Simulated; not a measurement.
# SiO2 (P3_121):Be_Si, thermodynamic levels from a 72-atom cell

Wanted: the transition levels of a substitutional impurity in SiO2 (P3_121), from a cell of 72 host atoms with 1 Si taken out and 1 Be put in.

Program: an electronic-structure code. Level of theory: place-levels on r2SCAN runs: charge-transition levels and formation energies with image-charge correction and potential alignment at the atomic sites; PAW set soft_1. Results are calculated unless marked as measured.

## Step 1: The structure

The cell holds 72 atoms: 23 Si, 48 O and 1 Be. Cell: a = 9.842 Å, b = 9.842 Å, c = 10.833 Å, α = 90.0°, β = 90.0°, γ = 120.0°. It derives from SiO2 (space group P3_121). Nearest the centre at fractional (0.266, 0.266, 0.500): Be10 at 0.00 Å, O9 at 1.61 Å, O14 at 1.61 Å, O16 at 1.62 Å, O4 at 1.62 Å, Si30 at 3.06 Å, Si38 at 3.06 Å, Si12 at 3.06 Å.

Known beforehand: the electronic dielectric constant, (2.49, 2.49, 2.52), and the static one, (4.64, 4.64, 4.86), computed on the host (DFPT, PBEsol, on the r2SCAN cell), and a cell off the functional's own equilibrium shifts the ionic part.

The cell's shortest repeat is 9.8 Å.

## Step 2: What was run first

A transition level is the Fermi level at which two charge states cost the same, so each charge needs its own total energy, at its own relaxed structure.

Random displacements of about 0.05 Å break the site symmetry at the start, so that the relaxation can reach a distorted minimum if there is one. Forces are taken at one point at (¼, ¼, ¼). The cell holds 2 electrons more than the neutral one, with a uniform background that keeps it neutral on the whole.

The sampling was tested on the host first: at the k-points planned (1x1x1 shifted 0.25 0.25 0.25) its energy lies 0.000 eV an atom from the dense-mesh value, under the bound of 0.02 eV set for this test; that bounds the host's error, not the defect's.

One of the inputs; charge, spin and start change from state to state.

Contents of qm2.relax/input.yaml:

```yaml
crystal:
  lattice:
    - [9.84220413, 0.0, 0.0]
    - [-4.92110207, 8.52359881, 0.0]
    - [0.0, 0.0, 10.83306953]
  atoms:
    - { symbol: Si, position: [0.26551436, 0.26551436, 0.0] }
    - { symbol: Si, position: [0.0, 0.23448564, 0.33333333] }
[... 1 atom line left out ...]
    - { symbol: O, position: [0.13451903, 0.2066065, 0.39229212] }
[... 1 atom line left out ...]
    - { symbol: O, position: [0.07208747, 0.36548097, 0.22562545] }
[... 1 atom line left out ...]
    - { symbol: O, position: [0.36548097, 0.07208747, 0.27437455] }
    - { symbol: O, position: [0.42791253, 0.2933935, 0.44104122] }
    - { symbol: Be, position: [0.26551436, 0.26551436, 0.5] }
[... 1 atom line left out ...]
    - { symbol: Si, position: [0.23448564, 0.0, 0.66666667] }
[... 1 atom line left out ...]
    - { symbol: O, position: [0.2933935, 0.42791253, 0.55895878] }
    - { symbol: O, position: [0.07208747, 0.36548097, 0.72562545] }
    - { symbol: O, position: [0.2066065, 0.13451903, 0.60770788] }
    - { symbol: O, position: [0.36548097, 0.07208747, 0.77437455] }
[... 8 atom lines left out ...]
    - { symbol: O, position: [0.36548097, 0.57208747, 0.27437455] }
[... 3 atom lines left out ...]
    - { symbol: Si, position: [0.23448564, 0.5, 0.66666667] }
[... 1 atom line left out ...]
    - { symbol: O, position: [0.2933935, 0.92791253, 0.55895878] }
[... 1 atom line left out ...]
    - { symbol: O, position: [0.2066065, 0.63451903, 0.60770788] }
    - { symbol: O, position: [0.36548097, 0.57208747, 0.77437455] }
[... 2 atom lines left out ...]
    - { symbol: Si, position: [0.5, 0.23448564, 0.33333333] }
[... 3 atom lines left out ...]
    - { symbol: O, position: [0.57208747, 0.36548097, 0.22562545] }
[... 2 atom lines left out ...]
    - { symbol: O, position: [0.92791253, 0.2933935, 0.44104122] }
[... 5 atom lines left out ...]
    - { symbol: O, position: [0.57208747, 0.36548097, 0.72562545] }
[... 20 atom lines left out ...]
    - { symbol: O, position: [0.92791253, 0.7933935, 0.94104122] }
  host:
    repeats: [2, 2, 2]
    atoms:
      - { symbol: Si, position: [0.53102872, 0.53102872, 0.0] }
      - { symbol: Si, position: [0.0, 0.46897128, 0.66666667] }
      # ... 7 more atoms of the perfect host
total_charge: -2
basis:
  ecutwfc: 500
  xc_grid: 2
hamiltonian:
  xc: r2scan
  pseudopotentials: { kind: paw, paw: { folder: soft_1 } }
kpoints:
  mp_grid: { grid: [1, 1, 1], shift: [0.25, 0.25, 0.25] }
scf:
  occupations: { method: fixed }
  max_iter: 100
output:
  forces: true
  charged_corrections:
    epsilon: [2.49, 2.49, 2.52]
    static_epsilon: [4.64, 4.64, 4.86]
    defect_position: [0.265514, 0.265514, 0.5]
relax:
  f_tol: 0.02
  max_steps: 80
  random_displacement: { amplitude: 0.05, seed: 5764 }
checkpoint:
  write: "../qm2.relax.run"
  compress: false
  write_wavefunctions: true
  write_every: 100000
```

Started as:

```sh
dft run input.yaml --threads 4 --pin off --max-ram 15073MiB --backend cpu --events-out ev --progress --plain --runs-dir out
```

Defect states can disperse in a cell of this size, so the energy is taken again at a 2×2×2 shifted mesh, on the relaxed structure.

The run of this state that the levels use, under r2SCAN:

Contents of qm2.point/input.yaml:

```yaml
crystal:
  checkpoint: "../qm2.relax.run"
  host: checkpoint
total_charge: -2
basis:
  ecutwfc: 500
  xc_grid: 2
hamiltonian:
  xc: r2scan
  pseudopotentials: { kind: paw, paw: { folder: soft_1 } }
kpoints:
  mp_grid: { grid: [2, 2, 2], shift: [0.5, 0.5, 0.5] }
scf:
  occupations: { method: fermi_dirac, width: 0.01 }
  max_iter: 100
output:
  forces: true
  eigenvalues: true
  charged_corrections:
    epsilon: [2.49, 2.49, 2.52]
    static_epsilon: [4.64, 4.64, 4.86]
    defect_position: [0.265514, 0.265514, 0.5]
  eigenstates: { localisation: true }
  populations: true
  band_densities: [{ bands: [v1, v1] }, { bands: [c1, c1] }]
  write_density: true
  write_potential: true
  volumetric_format: npy
  elf: true
checkpoint:
  read: "../qm2.relax.run"
  write: "../qm2.point.run"
  compress: false
  write_wavefunctions: false
  write_every: 100000
```

Relaxations under r2SCAN at one point at (¼, ¼, ¼); times on 4 threads of Arm Neoverse V1, shared host:

```csv
charge,moment (μB),occupations,outcome,steps,largest displacement against the far atoms (Å),time
−2,0,fixed,converged,8,0.16,2.6 min
−1,1,fixed,converged,8,0.09,7.6 min
0,0,fixed,converged,10,0.06,5 min
0,2,fixed,converged,9,0.18,8.3 min
+1,1,fixed,converged,9,0.12,8.5 min
+1,3,fixed,converged,11,0.17,9.2 min
```

Single points under r2SCAN at a 2×2×2 shifted mesh; times on 4 threads of Arm Neoverse V1, shared host:

```csv
charge,moment (μB),occupations,outcome,time
−2,0,fermi-dirac,converged,1.8 min
−1,1,fermi-dirac,converged,4.8 min
0,0,fermi-dirac,converged,2.4 min
0,2,fermi-dirac,converged,5.4 min
+1,1,fermi-dirac,converged,4.5 min
+1,3,fermi-dirac,converged,5.2 min
```

Distances (Å) from Be10 to the nearest atoms after relaxation with r2SCAN:

```csv
charge,moment (μB),1.,2.,3.,4.,5.,6.
−2,0,O 1.62,O 1.62,O 1.63,O 1.63,Si 2.96,Si 2.96
−1,1,O 1.59,O 1.60,O 1.62,O 1.62,Si 2.99,Si 2.99
0,0,O 1.60,O 1.60,O 1.60,O 1.60,Si 3.02,Si 3.02
0,2,O 1.57,O 1.57,O 1.60,O 1.60,Si 3.04,Si 3.04
+1,1,O 1.56,O 1.57,O 1.63,O 1.64,Si 3.07,Si 3.07
+1,3,O 1.57,O 1.58,O 1.60,O 1.60,Si 3.09,Si 3.09
```

## Step 3: Placing the levels, r2SCAN

A charged cell interacts with its images and the background, and its potential has another zero than the host's. place-levels removes the first by a point-charge model, screened by the static dielectric constant since the ions have relaxed around the charge, and the second by comparing potentials at atoms far from the defect.

The host is a run of the defect-free crystal in the same cutoffs, grids and k-points, so that basis and sampling errors cancel in part in the differences. The host is run in a cell of 9 atoms on a matching mesh. Its band edges are searched through the zone by a band path, so the gap is smaller than, or equal to, that on the mesh. Chemical potentials are energies per atom of Si (diamond) and Be (hcp), run with the same functional and cutoff.

Contents of levels.point.yaml:

```yaml
host:
  run: host.point.run
states: [qm2.point.run, qm1_M1.point.run, q0.point.run, q0_M2.point.run, qp1_M1.point.run, qp1_M3.point.run]
geometry_from:
  qm2.point.run: qm2.relax.run
  qm1_M1.point.run: qm1_M1.relax.run
  q0.point.run: q0.relax.run
  q0_M2.point.run: q0_M2.relax.run
  qp1_M1.point.run: qp1_M1.relax.run
  qp1_M3.point.run: qp1_M3.relax.run
  host.point.run: host.relax.run
chemical_potentials:
  Si:
    energy: -639.06578
    dataset: <sha256 of the dataset>
  Be:
    energy: -93.340556
    dataset: "<sha256 of the dataset>"
epsilon: [2.49, 2.49, 2.52]
static_epsilon: [4.64, 4.64, 4.86]
vertical:
  - { from: qm2.point.run, to: qm2.point_neutral.run }
  - { from: qm1_M1.point.run, to: qm1_M1.point_neutral.run }
  - { from: qp1_M1.point.run, to: qp1_M1.point_neutral.run }
  - { from: qp1_M3.point.run, to: qp1_M3.point_neutral.run }
```

Started as:

```sh
dft place-levels levels.point.yaml -- --threads 4 --pin off --max-ram 15073MiB
```

Numbers of over 12 decimals in the logs are rounded to 6 here.

Log:

```text
[... repeated set-up lines and file paths are left out, and long positions are rounded to six places ...]
(+1/0) 0.073 eV above the valence edge, 6.528 eV under the conduction edge
(0/-1) 1.317 eV above the valence edge, 5.285 eV under the conduction edge
(-1/-2) 2.655 eV above the valence edge, 3.947 eV under the conduction edge
formation energy of charge +1: +6.724 eV with the Fermi level at the valence edge
formation energy of charge 0: +6.797 eV with the Fermi level at the valence edge
formation energy of charge -1: +8.114 eV with the Fermi level at the valence edge
formation energy of charge -2: +10.768 eV with the Fermi level at the valence edge
vertical -2 to 0: no energy, since no alignment is typed
  the change from vertical[0].from (qm2.point.run) to vertical[0].to (qm2.point_neutral.run): by its potential at epsilon [2.49, 2.49, 2.52] it stands at 0.264 0.264 0.501, with an rms radius of about 3.3 Å (1.7 1.7 2.3 Å across the planes of the cell's [...]
vertical -1 to 0: no energy, since no alignment is typed
  the change from vertical[1].from (qm1_M1.point.run) to vertical[1].to (qm1_M1.point_neutral.run): by its spins about the atoms it stands at 0.239 0.239 0.499, with an rms radius of about 2.3 Å (1.3 1.3 1.5 Å across the planes of the cell's vectors); [...]
vertical +1 to 0: no energy, since no alignment is typed
  the change from vertical[2].from (qp1_M1.point.run) to vertical[2].to (qp1_M1.point_neutral.run): by its potential at epsilon [2.49, 2.49, 2.52] it stands at 0.319 0.327 0.495, with an rms radius of about 2.2 Å (1.0 1.0 1.6 Å across the planes of the cell's [...]
vertical +1 to 0: no energy, since no alignment is typed
  the change from vertical[3].from (qp1_M3.point.run) to vertical[3].to (qp1_M3.point_neutral.run): by its potential at epsilon [2.49, 2.49, 2.52] it stands at 0.294 0.302 0.497, with an rms radius of about 2.3 Å (1.1 1.1 1.7 Å across the planes of the cell's [...]
  edges by r2scan, gap 6.602 eV; the host is sampled to repeats of 19.68 Å
  the defect's cells are sampled to repeats of 19.68 Å, like sampling
  charge +1: -42171.9643 eV with its correction of +0.187 eV, at epsilon [4.64, 4.64, 4.86], aligned at sites: -0.2607 eV, mean over 31 atomic sites at or beyond 4.92 Å from the defect at [0.2655, 0.2655, 0.5000], with +0.000240 for the charge's moments and [...]
  charge 0: +0.000 eV for its dipole among its images, +0.000 omitted
  charge -1: -42166.5538 eV with its correction of +0.551 eV, at epsilon [4.64, 4.64, 4.86], aligned at sites: -0.1029 eV, mean over 31 atomic sites at or beyond 4.92 Å from the defect at [0.2655, 0.2655, 0.5000], with +0.005378 for the charge's moments and [...]
  charge -2: -42161.8887 eV with its correction of +1.881 eV, at epsilon [4.64, 4.64, 4.86], aligned at sites: -0.0447 eV, mean over 31 atomic sites at or beyond 4.92 Å from the defect at [0.2655, 0.2655, 0.5000], with +0.009946 for the charge's moments and [...]
  charge +1: states[4] (qp1_M1.point.run) stands 0.103 eV higher, with a moment of 1.00 μB against 3.00
  charge 0: states[2] (q0.point.run) stands 0.588 eV higher, with a moment of 0.00 μB against 2.00
  states[2] (q0.point.run): levels filled in part (TS 0.011 eV): its energy is of no whole electron's
  of states[5] (qp1_M3.point.run): its displacements don't fall off away from the defect: farther atoms stand 0.026 Å off the host's places. [...]
  of states[3] (q0_M2.point.run): its displacements don't fall off away from the defect: farther atoms stand 0.028 Å off the host's places. [...]
  of states[1] (qm1_M1.point.run): its displacements don't fall off away from the defect: farther atoms stand 0.025 Å off the host's places. [...]
  of states[0] (qm2.point.run): it parts from the run at its places by a charge that spreads by about 2.3 Å along one vector (1.9 Å or more is wide), by its potential at epsilon [2.49, 2.49, 2.52], taken for that of held ions (one typed too small widens it), [...]
  of states[4] (qp1_M1.point.run): its displacements don't fall off away from the defect: farther atoms stand 0.021 Å off the host's places. [...]
  of states[2] (q0.point.run): its displacements don't fall off away from the defect: farther atoms stand 0.015 Å off the host's places. [...]
  of vertical[0].from (qm2.point.run): its displacements don't fall off away from the defect: farther atoms stand 0.038 Å off the host's places. [...]
  vertical[0].to (qm2.point_neutral.run): levels filled in part (TS 0.018 eV): its energy is of no whole electron's
  of vertical[0].to (qm2.point_neutral.run): its displacements don't fall off away from the defect: farther atoms stand 0.038 Å off the host's places. [...]
  of vertical[1].from (qm1_M1.point.run): its displacements don't fall off away from the defect: farther atoms stand 0.025 Å off the host's places. [...]
  vertical[1].to (qm1_M1.point_neutral.run): levels filled in part (TS 0.015 eV): its energy is of no whole electron's
  of vertical[1].to (qm1_M1.point_neutral.run): its displacements don't fall off away from the defect: farther atoms stand 0.025 Å off the host's places. [...]
  of vertical[2].from (qp1_M1.point.run): its displacements don't fall off away from the defect: farther atoms stand 0.021 Å off the host's places. [...]
  vertical[2].to (qp1_M1.point_neutral.run): levels filled in part (TS 0.015 eV): its energy is of no whole electron's
  of vertical[2].to (qp1_M1.point_neutral.run): its displacements don't fall off away from the defect: farther atoms stand 0.021 Å off the host's places. [...]
  of vertical[3].from (qp1_M3.point.run): its displacements don't fall off away from the defect: farther atoms stand 0.026 Å off the host's places. [...]
  vertical[3].to (qp1_M3.point_neutral.run): levels filled in part (TS 0.022 eV): its energy is of no whole electron's
  of vertical[3].to (qp1_M3.point_neutral.run): its displacements don't fall off away from the defect: farther atoms stand 0.026 Å off the host's places. [...]
```

The job ended after 0.67 s (4 threads of Arm Neoverse V1, shared host).

[end of part 1 of 2]

[Logs are printed without paths, hosts, clocks, repeated set-up lines and the standing remarks that a program may print on its own settings, such as how far it seeks lower states.]

[Hosts, paths, dates, database ids (printed as entryN), source tags and the programs' standing remarks are cut or masked in the printed files.]

[Where a table of states has a column of steps, it counts the stored structures, which are thinned; the runs took as many ionic steps or more.]

[A defect's name tells the site on which it was built; relaxed atoms can leave that site.]

[For some hosts the program warned that the k-mesh of the response run may be too coarse for force constants and the static dielectric constant; such warnings are not shown here.]
